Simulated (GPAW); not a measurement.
# A GW chain in GPAW: PbI2 (P-3m1), part 2 of 2

Aim: the G0W0 gap of PbI2 (P-3m1) on PBE, step by step.

GPAW 26.7.0; PBE and many-body steps on it, plane waves. Known limits of the many-body steps: not at the basis limit; no spin-orbit coupling; coarse k mesh.

So far. Step 3 (Bands along the symmetry lines): The gap is 2.196 eV, as in the run before at this level. Step 4 (Empty states on the mesh, 3×3×4 mesh, 815 bands): On this mesh the gap is 2.196 eV.

### Step 5. Screening and self-energy, 3×3×4 mesh, 374 bands, screening to 120 eV

Now the one-shot GW correction: screening in the RPA, then the self-energy of the levels asked for.

This step: G0W0 on PBE, plane waves, PAW.

run.py

```python
import json
import numpy as np
from gpaw.mpi import world
from gpaw.response.g0w0 import G0W0

gw = G0W0('full.gpw',
    filename='gw',
    kpts=[0, 2],
    bands=(12, 16),
    ecut=120,
    nbands=374,
    integrate_gamma='WS',
    ppa=True)
gw.calculate()
res = {mode: {k: v for k, v in r.items() if k != 'sigma_eskwn'}
       for mode, r in gw.all_results.items()}

if world.rank == 0:
    with open('result.json', 'w') as f:
        json.dump(res, f, default=lambda x: x.tolist())
```

Started as:

```sh
$ mpirun -n 4 gpaw python run.py
```

Numbers of over 12 decimals in the logs are rounded to 6 here.

Log:

```text
Using integrator: PointIntegrator
FrequencyGridDescriptor(from 0.000+0.000j to 0.000+27.211j eV, 2 points)
Nonperiodic BCs:  [False False False]
Using integrator: PointIntegrator
FrequencyGridDescriptor(from 0.000+0.000j to 0.000+27.211j eV, 2 points)
Nonperiodic BCs:  [False False False]
  ___  _ _ _
 |   || | | |
 | | || | | |
 |__ ||_____|
 |___|

BZ k-points: Symmetries present (total): 12

  [... matrices ...]
36 k-points: 3 x 3 x 4 Monkhorst-Pack grid + [0.000000,0.000000,1/8]
10 k-points in the irreducible part of the Brillouin zone
       k-points in crystal coordinates                weights
   0:     0.00000000    0.00000000    0.00000000          1/36
   1:     0.00000000    0.00000000    0.25000000          2/36
   2:     0.00000000    0.00000000    0.50000000          1/36
   3:     0.33333333    0.00000000   -0.25000000          6/36
   4:     0.33333333    0.00000000    0.00000000          6/36
   5:     0.33333333    0.00000000    0.25000000          6/36
   6:     0.33333333    0.00000000    0.50000000          6/36
   7:     0.33333333    0.33333333    0.00000000          2/36
   8:     0.33333333    0.33333333    0.25000000          4/36
   9:     0.33333333    0.33333333    0.50000000          2/36

Distributing spins, k-points and bands (1 x 2 x 4) over 4 processes
Number of blocks: 1

Quasi particle states:
k-points (IBZ indices): [0, 2]
Band range: (12, 16)
  [... matrices ...]
Computational parameters:
Plane wave cut-off: 120 eV
Number of bands: 374
Coulomb cutoff: None
Broadening: 0.1 eV

fxc modes: GW
Kernel: RPA
Using Godby-Needs plasmon-pole approximation:
  Fitting energy: i*E0, E0 = 1.000 Hartree
Summing all q:

Calculating screened Coulomb potential
No Coulomb truncation
FrequencyGridDescriptor(from 0.000+0.000j to 0.000+27.211j eV, 2 points)
Removing empty qpoint cache files...

Calculating chi0 body with:
    Ground state adapter containing:
    Number of spins: 1
    Number of kpoints: 36
    Number of irreducible kpoints: 10
    Number of completely occupied states: 14
    Number of partially occupied states: 14
    Occupied states memory: 4.306640625 M / cpu

    Linear response parametrization:
    q_c: [0.0, 0.0, 0.0]
    Number of frequency points: 2
    Planewave cutoff: 120.0
    Number of bands: 374
    Number of planewaves: 379
    Broadening (eta): 1e-06
    comm.size: 4
    kncomm.size: 4
    blockcomm.size: 1

    Memory estimate of potentially large arrays:
        chi0_wGG: 4.383575 M / cpu
Integrating chi0 body.

Symmetries of q_c:
    Direct symmetries (Uq -> q): 12
    Indirect symmetries (TUq -> q): 0
In total 12 allowed symmetries.

  [... matrices ...]
10 groups of equivalent kpoints. 72.222222% reduction.

Integral kind: response function
Integrating chi0 head and wings.

Symmetries of q_c:
    Direct symmetries (Uq -> q): 12
    Indirect symmetries (TUq -> q): 0
In total 12 allowed symmetries.

  [... matrices ...]
10 groups of equivalent kpoints. 72.222222% reduction.

Integral kind: response function wings

Calculating chi0 body with:
    Ground state adapter containing:
    Number of spins: 1
    Number of kpoints: 36
    Number of irreducible kpoints: 10
    Number of completely occupied states: 14
    Number of partially occupied states: 14
    Occupied states memory: 4.306640625 M / cpu

[... the further q-points ...]

Results:
f:      Occupation numbers
eps:     KS-eigenvalues [eV]
vxc:     KS vxc [eV]
exx:     Exact exchange [eV]
sigma:   Self-energies [eV]
dsigma:  Self-energy derivatives
Z:       Renormalization factors
qp:      QP-energies [eV]

k-point 0 (0): (0.000, 0.000, 0.000)                GW
band       f     eps     vxc     exx   sigma  dsigma       Z      qp
                                                                   GW
  12   1.000   1.761 -14.513 -17.400   1.778  -0.275   0.784   0.891
  13   1.000   1.986 -14.620 -17.270   1.663  -0.273   0.786   1.210
  14   0.000   5.152 -11.101  -7.428  -3.378  -0.232   0.812   5.392
  15   0.000   6.051 -12.349  -8.498  -3.446  -0.239   0.807   6.378

k-point 1 (2): (0.000, 0.000, 0.500)                GW
band       f     eps     vxc     exx   sigma  dsigma       Z      qp
                                                                   GW
  12   1.000   1.938 -14.719 -17.517   1.719  -0.272   0.786   1.090
  13   1.000   2.718 -15.313 -17.194   1.056  -0.257   0.795   2.062
  14   0.000   4.914 -10.973  -7.319  -3.368  -0.227   0.815   5.147
  15   0.000   5.860 -12.015  -8.258  -3.391  -0.236   0.809   6.157
```

The job ended after 3.7 min (4 MPI ranks of Arm Neoverse V1, shared host; peak memory 2.1 GiB).

This step gave:

* G0W0 gap on the points computed: 3.085 eV
* least direct G0W0 gap on the computed points: 3.085 eV
* Z at the valence top: 0.7954
* Z at the conduction bottom: 0.8148
* starting gap on the mesh: 2.196 eV
* k of the valence top: 0, 0, 0.5
* k of the conduction bottom: 0, 0, 0.5

The gap on the mesh goes from 2.20 eV to 3.09 eV, a correction of +0.89 eV.

Limits: finite bands, cutoff and mesh; no spin-orbit coupling; coarse k mesh. v1 is the top filled band, c1 the lowest empty one. The levels before and after the correction (eV, zero at the valence-band top of each column):

```csv
,conduction bottom,valence top
Kohn-Sham,2.20,0.00
G0W0,3.09,0.00
```

```csv
,level,energy (eV)
Kohn-Sham,(0 0 0.5) v2,-0.779
Kohn-Sham,(0 0 0.5) v1,0.000
Kohn-Sham,(0 0 0.5) c1,2.196
Kohn-Sham,(0 0 0.5) c2,3.143
G0W0,(0 0 0.5) v2,-0.971
G0W0,(0 0 0.5) v1,0.000
G0W0,(0 0 0.5) c1,3.085
G0W0,(0 0 0.5) c2,4.095
```

### Step 6. Where the time went

Times are wall times on 4 MPI ranks of Arm Neoverse V1, shared host, good to a factor of about two.

```csv
step,time,share,memory (GiB)
ground state,9.1 s,3 %,0.71
bands along the symmetry lines,25 s,8 %,0.83
empty states on the mesh,70 s,21 %,3.2
screening and self-energy,3.7 min,68 %,2.1
```

### Step 7. What came out

```json
{
 "PBE gap": "2.20 eV, direct",
 "G0W0 gap on the mesh": "3.09 eV",
 "GW settings": "3×3×4 mesh, 374 bands, screening to 120 eV, Godby-Needs plasmon pole",
 "known limits": "not at the basis limit; no spin-orbit coupling; coarse k mesh"
}
```

What this shows: G0W0 moves the gap on the mesh from 2.20 eV to 3.09 eV (+0.89 eV), with Z of 0.80 and 0.81 at the edges. Only 2 of the mesh's irreducible points were corrected, so a valley elsewhere could overtake. The dearest step here is «screening and self-energy». Bands and cutoff are finite, so the gap is not at the basis limit. The miss can reach some tenths of an eV and take either sign; the mesh is an error of its own. These stock PAW sets were not made for GW; the filled d or f shell of I lies in the frozen core, which bears on start and correction. In the G0W0 run levels were corrected at 2 k points alone, so a gap called «on the mesh» is the least over those, and an edge elsewhere would be missed. The 3×3×4 mesh is coarse for this cell, which bears on the long-range parts of exchange and screening. Where an edge is built on 6p states of lead, bismuth or thallium, scalar-relativistic gaps usually stand too wide, by a few tenths to over one eV. The many-body steps are scalar-relativistic: spin-orbit coupling is not in them.

[Paths, hosts, dates, memory and timing lines, banners, echoed tables and standing remarks are left out of the program output.]

[Logs are printed without paths, hosts, clocks, repeated set-up lines and the standing remarks that a program may print on its own settings, such as how far it seeks lower states.]

[Runs of the session that timed out or met a known fault of the program may be left out.]

[Hosts, paths, dates, database ids (printed as entryN), source tags and the programs' standing remarks are cut or masked in the printed files.]
